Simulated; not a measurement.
# Optical response of KS3Br (model structure), part 2 of 3

Aim: the dielectric function of KS3Br (model structure), and the optical constants that follow from it. The structure is a model built here, which may or may not match a known phase. It was built so: All I replaced by Br and O replaced by S in the R3m structure of KIO3.

DFT, PBE, plane-wave PAW, default files, scalar-relativistic, independent-particle optical response without local fields.

So far: The structure; Relaxation. The relaxed cell has a = 7.575, c = 10.147 Å (conventional setting).

### Step 3. Ground state and bands

First the ground state: is it a metal or has it a gap?

This step: DFT, PBE, plane-wave PAW, default files, scalar-relativistic, ground state.

The input, input.yaml:

```yaml
crystal:
  lattice:
    - [3.7872630962, 2.1865773681, 3.3822926211]
    - [-3.7872630962, 2.1865773681, 3.3822926211]
    - [0.0, -4.3731547362, 3.3822926211]
  atoms:
    - { symbol: Br, position: [0.3700163366, 0.3700163366, 0.3700163366] }
    - { symbol: K, position: [0.0584057016, 0.0584057016, 0.0584057016] }
    - { symbol: S, position: [-0.0539270518, 0.6652025068, 0.6652025068] }
    - { symbol: S, position: [0.6652025068, 0.6652025068, -0.0539270518] }
    - { symbol: S, position: [0.6652025068, -0.0539270518, 0.6652025068] }
kpoints:
  mp_grid: { grid: [4, 4, 4] }
  band_path:
    path:
      - [[0.0, 0.0, 0.0], [0.5, 0.0, 0.0], [0.5, 0.4452891, -0.4452891]]
      - [[0.5547109, 0.5, 0.4452891], [0.5, 0.5, 0.5], [0.0, 0.0, 0.0], [0.47264455, 0.0, -0.47264455]]
      - [[0.52735545, 0.47264455, 0.0], [0.5, 0.5, 0.0], [0.52735545, 0.52735545, 0.4452891], [0.5, 0.5, 0.5]]
      - [[0.5, 0.0, 0.0], [0.5547109, 0.47264455, 0.47264455]]
    npoints: 7
scf:
  occupations: { method: fermi_dirac, width: 0.05 }
  n_extra_bands: 9
hamiltonian:
  xc: pbe
  pseudopotentials: { kind: paw }
output:
  forces: true
  stress: true
  populations: true
  write_bands: true
```

Run with:

```sh
$ dft run input.yaml --threads 2 --pin off --max-ram 5120MiB --backend cpu --events-out ev --progress --plain --runs-dir out
```

Numbers of over 12 decimals in the logs are rounded to 6 here.

What it wrote:

```text
[...]
Crystal: 5 atoms, lattice volume = 168.056 Å³
Basis set: ecut = 420 eV, 3299 PW (Γ), exchange–correlation on 80×80×80 points (8 copies of the dense FFT grid, shifted against one another)
Bands: 26, of which v1, the nominal top of the filled ones, is band 17 counted from 1 (16 counted from 0)
Symmetry: 6 space group operations
[...]
k-points: 13 of 64 (time reversal used)
[...]
SCF iter   1: F=—  HF=-7028.607082 eV  |F-HF|=—  |Δ(HF+E_count)|=         —  Δρ=4.52e-3  dr2=3.82e-2  ethr=1.77e-3  ⟨swp⟩=7.2  Hψ=1970  notcnv=0  defer=6
[...]
SCF iter   6: F=-7028.595540 eV  HF=-7028.595540 eV  |F-HF|=8.14e-8  |Δ(HF+E_count)|=   2.41e-6  Δρ=5.66e-6  dr2=5.68e-8  ethr=2.94e-10  ⟨swp⟩=9.9  Hψ=1888  notcnv=0
SCF 1 converged in 6 iterations: F = -7028.595540 eV  dr2 = 5.68e-8
[...]
NSCF: frozen V_eff on 67 k-points
SCF converged after 6 iterations
Free energy (F): -7028.595540 eV
[...]
Internal energy: -7028.595540 eV  (E = F + TS)
E sigma→0 (E₀):  -7028.595540 eV
Entropy (-TS):   -0.000000 eV (-0.000 meV/atom)
Fermi energy:    2.539827 eV
[...]
--- Forces (eV/Å), atoms counted from 1 ---
  atom   1  Br     0.00000000     0.00000000    -0.00010962
  atom   2  K      0.00000000    -0.00000000    -0.00056612
  atom   3  S     -0.00022566    -0.00013028     0.00020943
  atom   4  S      0.00000000     0.00026057     0.00020943
  atom   5  S      0.00022566    -0.00013028     0.00020943
  max |Σ_I F_I| component: 4.74e-5 eV/Å
--- Stress (GPa, compression-positive) ---
        0.009580      -0.000000      -0.000000
        0.000000       0.009580       0.000000
       -0.000000       0.000000       0.045630
  P = ⅓ Tr σ = 0.0216 GPa (0.216 kbar)
--- Band table (eV; the first three rows and the last of 13) ---
  k-point 0: bands = [... 13 lower, 0.8529, 0.9195, 1.2201, 1.2201, 3.3215, 4.7457, 4.7457, 5.8994, ... 5 higher]
  k-point 1: bands = [... 13 lower, 0.8217, 0.9330, 1.2559, 1.4388, 3.3257, 4.3576, 4.7808, 6.5571, ... 5 higher]
  k-point 2: bands = [... 13 lower, 0.7722, 0.9948, 1.2509, 1.6444, 3.3143, 4.1387, 4.8495, 7.0272, ... 5 higher]
  k-point 12: bands = [... 13 lower, 0.8575, 0.8575, 1.7945, 1.7945, 3.6271, 4.3450, 4.3450, 7.0651, ... 5 higher]
--- Löwdin populations: 5 sites ---
  site symbol       q [e]
     0     Br      7.5650
     1      K      8.2492
     2      S      5.9566
     3      S      5.9566
     4      S      5.9566
  spilling = 0.009291 (of n_electrons = 34.000000)
```

Wall time 9.7 s (2 threads of Arm Neoverse V1, shared host); peak memory 0.42 GiB.

Numbers from this step:

- free energy: -7028.5955 eV
- Fermi energy: 2.540 eV
- gap by band count: 1.520 eV
- electrons: 34
- symmetry operations: 6
- pressure: 0.02160 GPa
- volume: 168.1 Å³
- gap on the path: 1.520 eV
- least direct gap on the path: 1.670 eV

There is a gap, 1.52 eV on the path, so no carriers' term is needed. The cell is left with a pressure of 0.0 GPa after its relaxation.

The electronic bands at the labelled points (eV, zero at the Fermi level; v1 is the highest filled band, c1 the lowest empty one):

| point | v4 | v3 | v2 | v1 | c1 | c2 | c3 | c4 |
| --- | --- | --- | --- | --- | --- | --- | --- | --- |
| Γ | -1.69 | -1.62 | -1.32 | -1.32 | 0.78 | 2.21 | 2.21 | 3.36 |
| 0.57 of the way | -1.73 | -1.59 | -1.28 | -1.06 | 0.79 | 1.76 | 2.25 | 4.13 |
| L | -1.77 | -1.54 | -1.29 | -0.90 | 0.77 | 1.60 | 2.31 | 4.49 |
| 0.43 of the way | -1.82 | -1.51 | -1.15 | -0.87 | 0.90 | 1.87 | 2.31 | 4.93 |
| B1 | -1.70 | -1.67 | -0.76 | -0.75 | 1.07 | 1.81 | 1.85 | 4.58 |
| jump to B | -1.70 | -1.67 | -0.76 | -0.75 | 1.07 | 1.81 | 1.85 | 4.58 |
| 0.43 of the way | -1.69 | -1.68 | -0.75 | -0.75 | 1.08 | 1.81 | 1.82 | 4.54 |
| Z | -1.68 | -1.68 | -0.74 | -0.74 | 1.09 | 1.80 | 1.80 | 4.53 |
| 0.43 of the way | -1.72 | -1.65 | -0.98 | -0.98 | 0.96 | 1.95 | 1.95 | 4.08 |
| Γ | -1.69 | -1.62 | -1.32 | -1.32 | 0.78 | 2.21 | 2.21 | 3.36 |
| 0.43 of the way | -1.72 | -1.59 | -1.17 | -1.09 | 0.79 | 1.71 | 2.34 | 4.16 |
| X | -1.90 | -1.54 | -1.09 | -0.81 | 0.94 | 2.01 | 2.30 | 4.82 |
| jump to Q | -1.90 | -1.54 | -1.09 | -0.81 | 0.94 | 2.01 | 2.30 | 4.82 |
| 0.57 of the way | -1.91 | -1.54 | -1.09 | -0.81 | 0.94 | 2.01 | 2.30 | 4.81 |
| F | -1.91 | -1.54 | -1.09 | -0.81 | 0.94 | 2.01 | 2.31 | 4.81 |
| 0.43 of the way | -1.88 | -1.58 | -0.96 | -0.79 | 0.98 | 1.93 | 2.16 | 4.78 |
| P1 | -1.70 | -1.67 | -0.75 | -0.75 | 1.08 | 1.81 | 1.84 | 4.57 |
| 0.57 of the way | -1.69 | -1.68 | -0.75 | -0.75 | 1.08 | 1.81 | 1.81 | 4.53 |
| Z | -1.68 | -1.68 | -0.74 | -0.74 | 1.09 | 1.80 | 1.80 | 4.53 |
| jump to L | -1.77 | -1.54 | -1.29 | -0.90 | 0.77 | 1.60 | 2.31 | 4.49 |
| 0.43 of the way | -1.75 | -1.61 | -1.07 | -0.86 | 0.88 | 1.76 | 2.18 | 4.57 |
| P | -1.70 | -1.67 | -0.75 | -0.75 | 1.08 | 1.81 | 1.84 | 4.57 |

### Step 4. Spectrum

The spectrum is a sum over vertical transitions between filled and empty bands at the fixed density, so many empty bands are needed.

This step: DFT, PBE, plane-wave PAW, default files, scalar-relativistic, independent-particle optical response without local fields.

input.yaml, the sections that differ from step 3:

```yaml
kpoints:
  mp_grid: { grid: [4, 4, 4] }
scf:
  occupations: { method: fixed }
output:
  optics:
    e_range: [0, 30]
    de: 0.05
    sigma: 0.15
    nscf_kmesh: { grid: [6, 6, 6] }
    bands: auto
# crystal, hamiltonian: as in step 3
```

What it wrote:

```text
[...]
Crystal: 5 atoms, lattice volume = 168.056 Å³
Basis set: ecut = 420 eV, 3299 PW (Γ)
Bands: 22, of which v1, the nominal top of the filled ones, is band 17 counted from 1 (16 counted from 0)
Symmetry: 6 space group operations
[...]
k-points: 13 of 64 (time reversal used)
[...]
SCF iter   1: F=—  HF=-7028.607757 eV  |F-HF|=—  |Δ(HF+E_count)|=         —  Δρ=4.52e-3  dr2=3.93e-2  ethr=1.77e-3  ⟨swp⟩=5.0  Hψ=1281  notcnv=0  defer=32
[...]
SCF iter  10: F=-7028.595770 eV  HF=-7028.595770 eV  |F-HF|=1.82e-12  |Δ(HF+E_count)|=  1.00e-11  Δρ=1.68e-8  dr2=7.82e-13  ethr=1.00e-12  ⟨swp⟩=11.2  Hψ=1360  notcnv=0
SCF 1 converged in 10 iterations: F = -7028.595770 eV  dr2 = 7.82e-13
[...]
output.optics: what the bands over the 89 summed would add to eps1, eps2 and the energy-loss function is held between a lower and an upper bound (8 Lanczos steps). eps1, eps2 and their loss function (loss_summed_bands) are given on every row as the summed bands alone make them. Along an axis, on a row where the two bounds hold the loss function to about 1 % of the greater of itself and 0.5 % of |1/eps|, its cell (loss_completed) is given, with the completed eps1 and eps2 that it is formed of (a cell that is left empty reads nan in the table and null in the record). The two bounds hold it so along every axis on 520 of the 562 rows up to 28.050 eV; [rest of the remark cut]
SCF converged after 10 iterations
Free energy (F): -7028.595770 eV
[...]
Internal energy: -7028.595770 eV  (E = F + TS)
E sigma→0 (E₀):  -7028.595770 eV
Fermi energy:    1.794546 eV
[...]
--- Band table (eV; the first three rows and the last of 13) ---
  k-point 0: bands = [... 13 lower, 0.8529, 0.9195, 1.2201, 1.2201, 3.3215, 4.7457, 4.7457, 5.8993, ... 1 higher]
  k-point 1: bands = [... 13 lower, 0.8217, 0.9330, 1.2559, 1.4388, 3.3257, 4.3576, 4.7808, 6.5571, ... 1 higher]
  k-point 2: bands = [... 13 lower, 0.7723, 0.9948, 1.2509, 1.6444, 3.3143, 4.1388, 4.8495, 7.0272, ... 1 higher]
  k-point 12: bands = [... 13 lower, 0.8576, 0.8576, 1.7945, 1.7945, 3.6271, 4.3450, 4.3450, 7.0650, ... 1 higher]
```

It took 96 s on 2 threads; peak memory 1.2 GiB; 3.2 min of CPU time.

This step gave:

* electronic dielectric constant ε∞, mean over x, y and z (by symmetry where fewer were run): 4.739
* absorption onset, first axis (α over 10⁴ cm⁻¹, or the direct gap if that lies higher): 1.709 eV
* main peak of Im epsilon, first axis: 5.620 eV
* centre of weight of the strongest loss peak in the window: 22.23 eV
* photocurrent from vertical transitions in a film 500 nm thick on a perfect mirror (two passes), AM1.5G, no front reflection, all carriers collected: 21.92 mA/cm²
* least direct gap on the mesh: 1.670 eV
* bands summed: 89
* spectra valid up to: 28.10 eV
* program's estimate of the k-sum error in Im epsilon: 0.06 %
* electrons in the f-sum: 28.32

The Im ε has structure finer than the step of the table below, so its rows give means over 0.5 eV, whole bins alone (the curve runs from 0 to 25.9 eV). Peaks (eV: height): E ∥ x or y 3.50: 10.3, 5.60: 11.6, 6.65: 6.01, 7.80: 7.92, 9.30: 3.15; E ∥ z 3.50: 1.00, 7.15: 5.81, 9.25: 3.25, 10.70: 3.79, 21.30: 1.16.

Im ε against photon energy; means over each step:

| photon energy (eV) | E ∥ x or y | E ∥ z |
| --- | --- | --- |
| 1.0 | 0 | 0 |
| 1.5 | 0.0791 | 0.0363 |
| 2.0 | 0.937 | 0.139 |
| 2.5 | 2.83 | 0.261 |
| 3.0 | 4.95 | 0.493 |
| 3.5 | 9.68 | 0.821 |
| 4.0 | 5.14 | 0.634 |
| 4.5 | 0.247 | 0.130 |
| 5.0 | 0.171 | 0.0760 |
| 5.5 | 7.34 | 0.383 |
| 6.0 | 2.80 | 0.971 |
| 6.5 | 4.32 | 2.34 |
| 7.0 | 5.17 | 4.25 |
| 7.5 | 3.88 | 4.40 |
| 8.0 | 5.55 | 3.04 |
| 8.5 | 3.06 | 2.44 |
| 9.0 | 2.37 | 2.58 |
| 9.5 | 2.64 | 2.31 |
| 10.0 | 1.69 | 2.23 |
| 10.5 | 2.15 | 3.36 |
| 11.0 | 1.78 | 3.21 |
| 11.5 | 1.28 | 2.57 |
| 12.0 | 1.07 | 2.13 |
| 12.5 | 1.24 | 1.86 |
| 13.0 | 1.21 | 1.89 |
| 13.5 | 0.969 | 1.93 |
| 14.0 | 0.792 | 1.75 |
| 14.5 | 0.619 | 1.49 |
| 15.0 | 0.553 | 1.30 |
| 15.5 | 0.465 | 0.808 |
| 16.0 | 0.471 | 0.585 |
| 16.5 | 0.405 | 0.528 |
| 17.0 | 0.352 | 0.455 |
| 17.5 | 0.318 | 0.389 |
| 18.0 | 0.365 | 0.448 |
| 18.5 | 0.441 | 0.397 |
| 19.0 | 0.420 | 0.468 |
| 19.5 | 0.664 | 0.647 |
| 20.0 | 0.925 | 0.759 |
| 20.5 | 1.00 | 0.752 |
| 21.0 | 0.751 | 0.907 |
| 21.5 | 0.637 | 0.808 |
| 22.0 | 0.449 | 0.576 |
| 22.5 | 0.436 | 0.607 |
| 23.0 | 0.276 | 0.397 |
| 23.5 | 0.244 | 0.322 |
| 24.0 | 0.283 | 0.272 |
| 24.5 | 0.227 | 0.199 |
| 25.0 | 0.179 | 0.154 |
| 25.5 | 0.195 | 0.140 |

Re ε against photon energy:

| photon energy (eV) | E ∥ x or y | E ∥ z |
| --- | --- | --- |
| 0 | 5.59 | 3.03 |
| 1 | 5.94 | 3.09 |
| 2 | 7.18 | 3.15 |
| 3 | 7.17 | 3.36 |
| 4 | -3.23 | 3.20 |
| 5 | 4.64 | 3.70 |
| 6 | 0.437 | 4.88 |
| 7 | 1.25 | 5.69 |
| 8 | -1.41 | 1.21 |
| 9 | 0.431 | 2.16 |
| 10 | 0.0327 | 2.78 |
| 11 | -0.550 | 0.176 |
| 12 | -0.0655 | 0.167 |
| 13 | -0.157 | 0.283 |
| 14 | -0.0926 | 0.213 |
| 15 | 0.0673 | -0.308 |
| 16 | 0.335 | -0.0465 |
| 17 | 0.427 | 0.205 |
| 18 | 0.705 | 0.475 |
| 19 | 0.865 | 0.773 |
| 20 | 0.820 | 0.569 |
| 21 | 0.279 | 0.454 |
| 22 | 0.383 | 0.340 |
| 23 | 0.328 | 0.211 |
| 24 | 0.427 | 0.308 |
| 25 | 0.473 | 0.410 |

Table of refractive index n and extinction k by photon energy:

| photon energy (eV) | n, E ∥ x or y | k, E ∥ x or y | n, E ∥ z | k, E ∥ z |
| --- | --- | --- | --- | --- |
| 0 | 2.37 | 0 | 1.74 | 0 |
| 1 | 2.44 | 0 | 1.76 | 0 |
| 2 | 2.69 | 0.248 | 1.78 | 0.0468 |
| 3 | 2.79 | 0.797 | 1.84 | 0.123 |
| 4 | 1.08 | 2.10 | 1.80 | 0.175 |
| 5 | 2.15 | 0.0136 | 1.92 | 0.0150 |
| 6 | 1.02 | 0.771 | 2.22 | 0.204 |
| 7 | 1.86 | 1.48 | 2.53 | 0.843 |
| 8 | 1.28 | 1.74 | 1.48 | 0.994 |
| 9 | 1.19 | 0.991 | 1.64 | 0.738 |
| 10 | 0.880 | 0.861 | 1.78 | 0.618 |
| 11 | 0.811 | 1.10 | 1.33 | 1.26 |
| 12 | 0.698 | 0.743 | 1.05 | 0.963 |
| 13 | 0.708 | 0.811 | 1.04 | 0.898 |
| 14 | 0.602 | 0.675 | 1.00 | 0.889 |
| 15 | 0.556 | 0.491 | 0.727 | 0.915 |
| 16 | 0.672 | 0.341 | 0.521 | 0.564 |
| 17 | 0.700 | 0.250 | 0.595 | 0.386 |
| 18 | 0.866 | 0.211 | 0.758 | 0.315 |
| 19 | 0.949 | 0.189 | 0.909 | 0.233 |
| 20 | 1.01 | 0.450 | 0.874 | 0.441 |
| 21 | 0.677 | 0.424 | 0.821 | 0.468 |
| 22 | 0.701 | 0.329 | 0.705 | 0.397 |
| 23 | 0.609 | 0.205 | 0.551 | 0.305 |
| 24 | 0.686 | 0.208 | 0.601 | 0.231 |
| 25 | 0.698 | 0.117 | 0.650 | 0.112 |

The reflectivity at normal incidence has structure finer than the step of the table below, so its rows give means over 0.5 eV, whole bins alone (the curve runs from 0 to 25.9 eV). Peaks (eV: height): E ∥ x or y 4.00: 50.5, 5.80: 45.8, 7.15: 29.8, 7.90: 40.8, 8.50: 50.7, 9.70: 34.2, 11.35: 28.7; E ∥ z 7.20: 26.4, 7.65: 23.8, 11.05: 24.3, 11.75: 22.4, 13.65: 21.5, 14.45: 25.3, 15.40: 31.9.

Table of reflectivity at normal incidence by photon energy; means over each step:

| photon energy (eV) | E ∥ x or y (%) | E ∥ z (%) |
| --- | --- | --- |
| 0.5 | 16.7 | 7.36 |
| 1.0 | 17.5 | 7.55 |
| 1.5 | 19.5 | 8.08 |
| 2.0 | 21.7 | 8.03 |
| 2.5 | 26.0 | 9.29 |
| 3.0 | 27.6 | 9.01 |
| 3.5 | 36.8 | 8.72 |
| 4.0 | 46.5 | 7.83 |
| 4.5 | 9.90 | 7.14 |
| 5.0 | 13.9 | 9.93 |
| 5.5 | 34.5 | 12.1 |
| 6.0 | 23.3 | 14.9 |
| 6.5 | 21.7 | 17.5 |
| 7.0 | 28.1 | 22.7 |
| 7.5 | 20.6 | 22.4 |
| 8.0 | 35.4 | 17.6 |
| 8.5 | 42.5 | 13.2 |
| 9.0 | 20.2 | 13.6 |
| 9.5 | 31.0 | 13.9 |
| 10.0 | 21.3 | 11.8 |
| 10.5 | 23.8 | 18.0 |
| 11.0 | 26.9 | 22.8 |
| 11.5 | 26.4 | 19.2 |
| 12.0 | 19.5 | 18.9 |
| 12.5 | 15.0 | 17.1 |
| 13.0 | 20.5 | 15.6 |
| 13.5 | 22.5 | 18.9 |
| 14.0 | 20.6 | 17.9 |
| 14.5 | 18.5 | 23.5 |
| 15.0 | 16.0 | 23.8 |
| 15.5 | 10.8 | 30.0 |
| 16.0 | 8.61 | 21.1 |
| 16.5 | 7.67 | 14.9 |
| 17.0 | 5.21 | 11.4 |
| 17.5 | 3.15 | 6.50 |
| 18.0 | 1.91 | 4.74 |
| 18.5 | 2.30 | 3.27 |
| 19.0 | 1.44 | 2.10 |
| 19.5 | 2.67 | 3.27 |
| 20.0 | 5.05 | 5.06 |
| 20.5 | 8.61 | 4.44 |
| 21.0 | 9.82 | 7.24 |
| 21.5 | 17.7 | 14.4 |
| 22.0 | 7.53 | 8.56 |
| 22.5 | 11.1 | 11.1 |
| 23.0 | 8.38 | 12.5 |
| 23.5 | 5.92 | 10.6 |
| 24.0 | 4.93 | 8.25 |
| 24.5 | 5.74 | 7.70 |
| 25.0 | 3.92 | 5.15 |
| 25.5 | 4.09 | 4.21 |

The loss function −Im 1/ε at q → 0 has structure finer than the step of the table below, so its rows give means over 0.5 eV, whole bins alone (the curve runs from 0 to 25.9 eV). Peaks (eV: height): E ∥ x or y 4.35: 1.91, 6.00: 0.593, 15.25: 1.98, 20.95: 1.45, 21.65: 2.74, 22.80: 2.14; E ∥ z 17.05: 1.82, 21.60: 1.71, 22.90: 2.38, 23.40: 2.14.

Loss function −Im 1/ε at q → 0 against energy loss; means over each step:

| energy loss (eV) | E ∥ x or y | E ∥ z |
| --- | --- | --- |
| 1.0 | 0 | 0 |
| 1.5 | 0.00154 | 0.00335 |
| 2.0 | 0.0169 | 0.0135 |
| 2.5 | 0.0334 | 0.0208 |
| 3.0 | 0.0558 | 0.0421 |
| 3.5 | 0.0795 | 0.0770 |
| 4.0 | 0.195 | 0.0669 |
| 4.5 | 0.433 | 0.0175 |
| 5.0 | 0.00430 | 0.00516 |
| 5.5 | 0.0589 | 0.0206 |
| 6.0 | 0.276 | 0.0374 |
| 6.5 | 0.121 | 0.0757 |
| 7.0 | 0.186 | 0.0958 |
| 7.5 | 0.212 | 0.185 |
| 8.0 | 0.184 | 0.285 |
| 8.5 | 0.277 | 0.287 |
| 9.0 | 0.432 | 0.247 |
| 9.5 | 0.349 | 0.362 |
| 10.0 | 0.570 | 0.209 |
| 10.5 | 0.457 | 0.232 |
| 11.0 | 0.523 | 0.313 |
| 11.5 | 0.714 | 0.379 |
| 12.0 | 0.919 | 0.466 |
| 12.5 | 0.807 | 0.532 |
| 13.0 | 0.815 | 0.512 |
| 13.5 | 1.00 | 0.516 |
| 14.0 | 1.25 | 0.572 |
| 14.5 | 1.60 | 0.652 |
| 15.0 | 1.78 | 0.728 |
| 15.5 | 1.73 | 1.07 |
| 16.0 | 1.50 | 1.68 |
| 16.5 | 1.47 | 1.81 |
| 17.0 | 1.15 | 1.79 |
| 17.5 | 0.810 | 1.33 |
| 18.0 | 0.599 | 1.04 |
| 18.5 | 0.658 | 0.836 |
| 19.0 | 0.466 | 0.591 |
| 19.5 | 0.533 | 0.664 |
| 20.0 | 0.612 | 0.786 |
| 20.5 | 0.813 | 0.721 |
| 21.0 | 1.13 | 0.827 |
| 21.5 | 1.73 | 1.28 |
| 22.0 | 1.40 | 1.33 |
| 22.5 | 1.83 | 1.45 |
| 23.0 | 1.65 | 2.00 |
| 23.5 | 1.20 | 1.96 |
| 24.0 | 1.08 | 1.63 |
| 24.5 | 1.13 | 1.39 |
| 25.0 | 0.731 | 0.832 |
| 25.5 | 0.797 | 0.656 |

Optical constants at common wavelengths, from n + ik = √ε:

| wavelength (nm) | n xy | k xy | R (%) xy | 1/α xy | n z | k z | R (%) z | 1/α z |
| --- | --- | --- | --- | --- | --- | --- | --- | --- |
| 1550 | 2.41 | 0.000 | 17.1 | over 1 mm | 1.75 | 0.000 | 7.4 | over 1 mm |
| 1064 | 2.47 | 0.000 | 17.9 | over 1 mm | 1.76 | 0.000 | 7.6 | over 1 mm |
| 800 | 2.60 | 0.006 | 19.7 | 10 µm | 1.80 | 0.005 | 8.2 | 13 µm |
| 633 | 2.72 | 0.238 | 21.7 | 212 nm | 1.78 | 0.052 | 7.9 | 968 nm |
| 532 | 3.00 | 0.268 | 25.3 | 158 nm | 1.84 | 0.011 | 8.8 | 4.0 µm |
| 450 | 2.98 | 0.737 | 27.2 | 49 nm | 1.84 | 0.151 | 9.0 | 238 nm |
| 308 | 0.99 | 1.996 | 50.3 | 12 nm | 1.79 | 0.189 | 8.5 | 129 nm |

Rows near the edge hang on the gap, which this functional as a rule makes too small, and phonon-assisted absorption is left out.

Through 1 µm of it, D65 light comes out yellow-green (x = 0.399, y = 0.551; 19 % transmitted). A larger true gap would move the edge to shorter wavelengths and change the colour.

At 1064 nm the birefringence n(z) − n(x) is -0.703: the crystal is uniaxial negative at this level.

The f-sum over the summed bands holds 28.3 of the cell's 34 electrons outside the frozen cores, 12 of which lie in bands more than 12 eV below the Fermi level, whose transitions come at higher energies. Up to 26 eV the strength has a mean oscillator energy of 7.0 eV, close to the main peak.

[end of part 2 of 3]

[Logs are printed without paths, hosts, clocks, repeated set-up lines and the standing remarks that a program may print on its own settings, such as how far it seeks lower states.]

[Hosts, paths, dates, database ids (printed as entryN), source tags and the programs' standing remarks are cut or masked in the printed files.]
